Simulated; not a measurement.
Computed results, one entry a study.

Quasiparticle gap of Si2N2O (Sinoite). It takes space group Cmc2_1 (No. 36, orthorhombic). Conventional cell: a = 8.869 Å, b = 5.493 Å, c = 4.849 Å, α = 90.00°, β = 90.00°, γ = 90.00°. Nearest to Si lie 1 O at 1.62 Å and 3 N at 1.72 Å. Nearest to N lie 3 Si at 1.72 Å. O has 2 Si at 1.62 Å nearest. Farther neighbours and most contacts between anions are not listed. The calculation used DFT, LDA, plane waves, PAW; PAW set soft_1 (and 1 further level or step), with cutoff 420 eV, 6×6×6 k-mesh, smearing width 0.02 eV, PAW set soft 1 in one of its runs. The LDA gap over mesh and path is 4.942 eV, direct, at k = Γ, the G0W0@LDA gap over 17 of 21 irreducible mesh points is 7.050 eV, direct, at k = Γ and the GW settings are 4×4×4 mesh, 647 empty bands, screening to 180 eV, PAW set soft_1 files. The known limits are finite bands, screening cutoff and k mesh; no spin-orbit coupling in G0W0. It took 2 runs, 2 min in all on 1 × NVIDIA H100 80GB HBM3 (shared by 6 runs) with 3 threads of AMD EPYC 7R13 (Zen 3), shared host (the runs of this entry). Over 17 of 21 irreducible mesh points the G0W0 gap is 7.050 eV, direct, at k = Γ. The LDA gap of this run on the mesh is 4.942 eV. The two states that bound the G0W0 gap lie that far apart at the start, so the correction of the gap is 7.050 − 4.942 = +2.108 eV. The valence state moves by 4.071 − 5.212 = −1.141 eV and the conduction state by 11.121 − 10.154 = +0.967 eV, on the run's own scale; with 130 bands the edge states move by −0.458 and +1.200 eV, so the split between the edges depends on the bands and cutoff. Geometry: measured cell, ions relaxed with LDA. From 130 bands and 54 eV to 671 bands and 180 eV the gap moves by 7.050 − 6.601 = +0.449 eV (rung by rung 6.601, 6.892, 7.050 eV); bands and screening cutoff rise together, so their parts are not told apart. A line in one over the bands through the two highest rungs gives 7.050 + (7.050 − 6.892) × 325 / (671 − 325) = 7.198 eV, and through the pair below 6.892 + (6.892 − 6.601) × 130 / (325 − 130) = 7.086 eV. The two differ by 0.112 eV, not under the 0.030 eV asked, so the law does not hold well over these rungs and the limit is not known.

```xyz
10
Lattice="4.4345 -2.7465 0.0000 4.4345 2.7465 0.0000 0.0000 0.0000 4.8490" Properties=species:S:1:pos:R:3 pbc="T T T"
Si    1.5709    0.8254    1.3364
Si    7.2981   -0.8254    3.7609
Si    7.2981    0.8254    1.3364
Si    1.5709   -0.8254    3.7609
N     1.9466    0.6785    3.0053
N     6.9224   -0.6785    0.5808
N     6.9224    0.6785    3.0053
N     1.9466   -0.6785    0.5808
O     4.4345   -1.6051    1.0922
O     4.4345    1.6051    3.5167
```

From HSE06 to G0W0: Si2N2O (Sinoite). It takes space group Cmc2_1 (No. 36, orthorhombic). The conventional cell has a = 8.869 Å, b = 5.493 Å, c = 4.849 Å, α = 90.00°, β = 90.00°, γ = 90.00°. Nearest to Si lie 1 O at 1.62 Å and 3 N at 1.72 Å. N has 3 Si at 1.72 Å nearest. Nearest to O lie 2 Si at 1.62 Å. Farther neighbours and most contacts between anions are not listed. The calculation used G0W0 on HSE06, plane waves, PAW; PAW set soft_1 (and 1 further level or step), with cutoff 420 eV, 4×4×4 k-mesh, PAW set soft 1, empty bands 301, screening cutoff 108 eV, screening contour deformation, QP bands (v3, c3) in one of its runs. The HSE06 gap over mesh and listed points is 6.623 eV, direct, at k = Γ and the G0W0@HSE06 gap over 17 of 21 irreducible mesh points is 7.605 eV, direct, at k = Γ. The GW settings are 4×4×4 mesh, 301 empty bands, screening to 108 eV, PAW set soft_1 files and the known limits are finite bands, screening cutoff and k mesh; no spin-orbit coupling in G0W0. It took 2 runs, 2.1 min in all on 1 × NVIDIA H100 80GB HBM3 (shared by 6 runs) with 3 threads of AMD EPYC 7R13 (Zen 3), shared host (the runs of this entry). Over 17 of 21 irreducible mesh points the G0W0 gap is 7.605 eV, direct, at k = Γ. The HSE06 gap of this run on the mesh is 6.623 eV. The two states that bound the G0W0 gap lie that far apart at the start, so the correction of the gap is 7.605 − 6.623 = +0.982 eV. The valence state moves by 4.081 − 4.501 = −0.420 eV and the conduction state by 11.686 − 11.124 = +0.562 eV, on the run's own scale; how far single levels stand from their limit in bands is not shown. In doubt: masses and optical values from hybrid runs of this build are listed as unsure (in some of the runs), which bears on the screening that GW takes from such a start. Geometry: measured cell, ions relaxed with LDA.

[Paths, hosts, dates, memory and timing lines, banners, echoed tables and standing remarks are left out of the program output.]

[Logs are printed without paths, hosts, clocks, repeated set-up lines and the standing remarks that a program may print on its own settings, such as how far it seeks lower states.]

[Runs of the session that timed out or met a known fault of the program may be left out.]

[Cells called generated may have been cut or substituted from an entry of the Crystallography Open Database or the Materials Project.]

[Hosts, paths, dates, database ids (printed as entryN), source tags and the programs' standing remarks are cut or masked in the printed files.]
